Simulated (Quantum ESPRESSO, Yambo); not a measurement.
# Mg2Ge (Fm-3m): G0W0 with Yambo, start to end, part 3 of 3

Aim: the G0W0 gap of Mg2Ge (Fm-3m) on PBE, step by step.

Quantum ESPRESSO 7.5 and Yambo 5.3.0; PBE and many-body steps on it, plane waves. Known limits of the many-body steps: not at the basis limit; no spin-orbit coupling; coarse k mesh.

So far. Step 3 (Bands along the symmetry lines): The gap is 0.135 eV, as in the run before at this level. Step 4 (Empty states on the mesh, 4×4×4 mesh, 116 bands): On this mesh the gap is 0.135 eV.

The database entry behind the starting cell differs from later determinations by our own check (0.1 to 0.3 % short, probably kX units), so it need not match the best structure at ambient conditions.

## (6) Screening and self-energy, 4×4×4 mesh, 116 bands, screening to 149.7 eV

Now the one-shot GW correction: screening in the RPA, then the self-energy of the levels asked for.

This step: G0W0 on PBE, plane waves, norm-conserving pseudopotentials.

Input file gw1.in:

```
HF_and_locXC
gw0
dyson
ppa
em1d
rim_cut
RandQpts= 1000000
RandGvec= 1 RL
EXXRLvcs= 116 Ry
VXCRLvcs= 464 Ry
Chimod= "HARTREE"
% BndsRnXp
 1 | 116 |
%
NGsBlkXp= 11 Ry
% LongDrXp
 1 | 1 | 1 |
%
% GbndRnge
 1 | 116 |
%
DysSolver= "n"
ExtendOut
PPAPntXp= 27.21138 eV
% QPkrange
 1 | 1 | 20 | 23 |
 7 | 7 | 20 | 23 |
%
```

On the command line:

```
> OMP_NUM_THREADS=1 mpirun -n 4 yambo -F gw1.in -J gw1 -C gw1 > gw1.log
```

The program printed:

```text
 Yambo, version 5.3.0

 [02] CORE Variables Setup
 =========================

  [... cell, symmetries and grids as in the set-up ...]

  [02.05] Energies & Occupations
  ==============================

  [X] === General ===
  [X] Electronic Temperature                        :  0.000000  0.000000 [eV K]
  [X] Bosonic    Temperature                        :  0.000000  0.000000 [eV K]
  [X] Finite Temperature mode                       : no
  [X] El. density                                   :  0.64752E+24 [cm-3]
  [X] Fermi Level                                   :  7.521219 [eV]

  [X] === Gaps and Widths ===
  [X] Conduction Band Min                           :  0.134711 [eV]
  [X] Valence Band Max                              :  0.000000 [eV]
  [X] Filled Bands                                  :  21
  [X] Empty Bands                                   :   22  116
  [X] Direct Gap                                    :  1.045468 [eV]
  [X] Direct Gap localized at k                     :  1
  [X] Indirect Gap                                  :  0.134711 [eV]
  [X] Indirect Gap between kpts                     :   1   7
  [X] Last valence band width                       :  2.717375 [eV]
  [X] 1st conduction band width                     :  2.645847 [eV]

 [03] Transferred momenta grid and indexing
 ==========================================

 IBZ Q-points                                      :   8
 BZ  Q-points                                      :   64

 K/Q-points units:
 rlu = crystal or reduced units; cc = cartesian coordinates; iku = interal k-units

 Q [1]          [rlu]:  0.000000  0.000000  0.000000
 Q [2]          [rlu]: -0.35706E-16 -0.79505E-17  0.25000
 Q [3]          [rlu]:  0.15901E-16  0.15901E-16 -0.50000
 Q [4]          [rlu]: -0.10433E-16  0.25000      0.25000
 Q [5]          [rlu]: -0.12489E-16  0.25000      0.50000
 Q [6]          [rlu]:  0.13632E-16  0.25000     -0.25000
 Q [7]          [rlu]:  0.20865E-16 -0.50000     -0.50000
 Q [8]          [rlu]:  0.250000 -0.500000 -0.250000

 [04] Coloumb potential Random Integration (RIM)
 ===============================================

  [04.01] RIM initialization
  ==========================

  * Diagonal components only detected *

  8 x (sBL volume)        :  0.070837 [a.u.]
  sBZ random points       :  1000000
  Points outside the sBZ  :   7968281
  RL volume               :  0.566695 [a.u.]
  Integrated volume       :  0.568951 [a.u.]

  [04.02] RIM integrals
  =====================

  Gamma point sphere radius             :  0.075053 [a.u.]
  Points outside the sphere             :   800476
  [Int_sBZ(q=0) 1/q^2]*(Vol_sBZ)^(-1/3) =:  7.776341
                                 should be <:  7.795600

  Summary of Coulomb integrals for non-metallic bands |Q|[au] RIM/Bare

  Q [1] 0.100000E-4 0.997530 * Q [2] 0.225734 1.069186
  Q [4] 0.260655 1.068537 * Q [6] 0.368622 1.029949
  Q [5] 0.432248 1.023412 * Q [3] 0.451468 1.020404
  Q [7] 0.521311 1.016961 * Q [8] 0.582843 1.014075

 [05] Dipoles
 ============

  [05.01] Setup: observables and procedures
  =========================================

 [06] Dynamic Dielectric Matrix (PPA)
 ====================================

 [WR./gw1//ndb.pp]---------------------------------------------------------------
  Brillouin Zone Q/K grids (IBZ/BZ)                :    8   64    8   64
  RL vectors                                       :  10849 [WF]
  Coulomb cutoff potential                         : none
  Electronic Temperature                           :  0.000000 [K]
  Bosonic    Temperature                           :  0.000000 [K]
  PPA    diel. fun.  energies                      : Perdew, Burke & Ernzerhof(X)+Perdew, Burke & Ernzerhof(C)
  wavefunctions                                    : Perdew, Burke & Ernzerhof(X)+Perdew, Burke & Ernzerhof(C)
  Global Gauge                                     : length
  X matrix size                                    :  307
  X band range                                     :    1  116
  X e/h energy range                               : -1.000000 -1.000000 [eV]
  X Time ordering                                  : R
  X Hxc Kernel                                     : HARTREE
  X Drude frequency                                :  0.000000  0.000000
  X poles                                          :  100.0000 [o/o]
  RL vectors in the sum                            :  10849
  [r,Vnl] included                                 : yes
  Field direction                                  :  0.577350E-5  0.577350E-5  0.577350E-5
  BZ energy Double Grid                            : no
  BZ energy DbGd points                            : 0
  BZ Q point size factor                           : -1.000000
  X Optical Averaged directions                    : none

 [07] Local Exchange-Correlation + Non-Local Fock
 ================================================

 [VXC] Plane waves :   74129
 [EXS] Plane waves :   9305

 QP @ state[ 1 ] K range:  1  1
 QP @ state[ 1 ] b range:  20  23
 QP @ state[ 2 ] K range:   7   7
 QP @ state[ 2 ] b range:  20  23

 [xc] Functional : Perdew, Burke & Ernzerhof(X)+Perdew, Burke & Ernzerhof(C)
 [xc] LIBXC used to calculate xc functional
  PP Number of Atomic Species                      :  2
  NLCC RL compoments                               :   74129
  PP Number of Atomic Species                      :  2
  NLCC RL compoments                               :   74129

 [xc] E_xc :  -39.00945 [Ha]
      E_xc :  -78.01889 [Ry]

  Local XC kind (lXC) : Perdew, Burke & Ernzerhof(X)+Perdew, Burke & Ernzerhof(C)
  Non-Local XC kind (nlXC) : Hartree-Fock

  Corrections @ K [1] :  [eV]
 <20|nlXC|20> = -12.52077  0.99060E-17 <20|lXC|20> = -11.37913  0.11695E-16
 <21|nlXC|21> = -12.52084  0.13777E-16 <21|lXC|21> = -11.37913  0.22887E-18
 <22|nlXC|22> = -7.403097  0.64734E-17 <22|lXC|22> = -11.24700 -0.24052E-18
 <23|nlXC|23> = -5.742953 -0.55999E-17 <23|lXC|23> = -9.833189 -0.47194E-16

  Corrections @ K [7] :  [eV]
 <20|nlXC|20> = -12.55217  0.47556E-17 <20|lXC|20> = -10.54796 -0.10973E-20
 <21|nlXC|21> = -12.55219  0.78982E-17 <21|lXC|21> = -10.54796  0.70809E-16
 <22|nlXC|22> = -4.872868 -0.53656E-17 <22|lXC|22> = -8.133528 -0.47184E-16
 <23|nlXC|23> = -6.268955 -0.59516E-17 <23|lXC|23> = -9.742902 -0.11805E-16

 [08] Dyson equation: Newton solver
 ==================================

  [08.01] G0W0 (W PPA)
  ====================

  [  GW  ] Bands range     :    1  116
  [GW/PPA] G damping       :  0.100000 [eV]

  QP @ state[ 1 ] K range:  1  1
  QP @ state[ 1 ] b range:  20  23
  QP @ state[ 2 ] K range:   7   7
  QP @ state[ 2 ] b range:  20  23

   Sc/G bands                                       :    1  116
   Sc/G damping                                     :  0.100000 ev
   Sc bands terminator                              : no
   Sx RL components                                 :   9305

   QP @ state[ 1 ] K range                          :  1  1
   QP @ state[ 1 ] b range                          :  20  23
   QP @ state[ 2 ] K range                          :   7   7
   QP @ state[ 2 ] b range                          :  20  23
   GF energies kind                                 : Perdew, Burke & Ernzerhof(X)+Perdew, Burke & Ernzerhof(C)
   GF WF`s kind                                     : Perdew, Burke & Ernzerhof(X)+Perdew, Burke & Ernzerhof(C)
   Xs energies kind                                 : Perdew, Burke & Ernzerhof(X)+Perdew, Burke & Ernzerhof(C)
   Xs WF`s kind                                     : Perdew, Burke & Ernzerhof(X)+Perdew, Burke & Ernzerhof(C)

 [11] Game Over & Game summary
```

Numbers from this step:

| Property | Result |
| --- | --- |
| G0W0 gap on the points computed | 0.4303 eV |
| starting gap on the mesh | 0.1347 eV |
| k of the valence top | 0, 0, 0 |
| k of the conduction bottom | 0, -0.5, -0.5 |
| least direct G0W0 gap on the computed points | 1.615 eV |
| Z at the valence top | 0.7763 |
| Z at the conduction bottom | 0.7885 |

The gap on the mesh goes from 0.13 eV to 0.43 eV, a correction of +0.30 eV.

Limits: finite bands, cutoff and mesh; no spin-orbit coupling; coarse k mesh. v1 is the top filled band, c1 the lowest empty one. Levels before and after the correction, in eV, zero at the valence-band top of each column:

|  | conduction bottom | valence top |
| --- | --- | --- |
| Kohn-Sham | 0.13 | 0.00 |
| G0W0 | 0.43 | 0.00 |

|  | level | energy (eV) |
| --- | --- | --- |
| Kohn-Sham | Γ v2-v1 | 0.000 |
| Kohn-Sham | Γ c1 | 1.045 |
| Kohn-Sham | Γ c2 | 2.810 |
| Kohn-Sham | (0 -0.5 -0.5) v2-v1 | -2.022 |
| Kohn-Sham | (0 -0.5 -0.5) c1 | 0.135 |
| Kohn-Sham | (0 -0.5 -0.5) c2 | 0.543 |
| G0W0 | Γ v2-v1 | 0.000 |
| G0W0 | Γ c1 | 1.615 |
| G0W0 | Γ c2 | 3.334 |
| G0W0 | (0 -0.5 -0.5) v2-v1 | -2.125 |
| G0W0 | (0 -0.5 -0.5) c1 | 0.430 |
| G0W0 | (0 -0.5 -0.5) c2 | 0.959 |

## (7) Where the time went

Times are wall times on the hardware named with each run, good to a factor of about two.

```csv
step,time,memory (GiB)
ground state,16 s,0.45
bands along the symmetry lines,12 s,0.35
empty states on the mesh,16 s,0.62
```

## (8) Summary of results

```
PBE gap              : 0.13 eV, indirect
G0W0 gap on the mesh : 0.43 eV
GW settings          : 4×4×4 mesh, 116 bands, screening to 149.7 eV, Godby-Needs plasmon pole
known limits         : not at the basis limit; no spin-orbit coupling; coarse k mesh
```

What this shows: G0W0 moves the gap on the mesh from 0.13 eV to 0.43 eV (+0.30 eV), with Z of 0.78 and 0.79 at the edges. Only 2 of the mesh's irreducible points were corrected, so a valley elsewhere could overtake. The dearest step here is «screening and self-energy». Bands and cutoff are finite, so the gap is not at the basis limit. The miss can reach some tenths of an eV and take either sign; the mesh is an error of its own. In the G0W0 run levels were corrected at 2 k points alone, so a gap called «on the mesh» is the least over those, and an edge elsewhere would be missed. The 4×4×4 mesh is coarse for this cell, which bears on the long-range parts of exchange and screening. The many-body steps are scalar-relativistic: spin-orbit coupling is not in them.

[Paths, hosts, dates, memory and timing lines, banners, echoed tables and standing remarks are left out of the program output.]

[Logs are printed without paths, hosts, clocks, repeated set-up lines and the standing remarks that a program may print on its own settings, such as how far it seeks lower states.]

[Runs of the session that timed out or met a known fault of the program may be left out.]

[Hosts, paths, dates, database ids (printed as entryN), source tags and the programs' standing remarks are cut or masked in the printed files.]
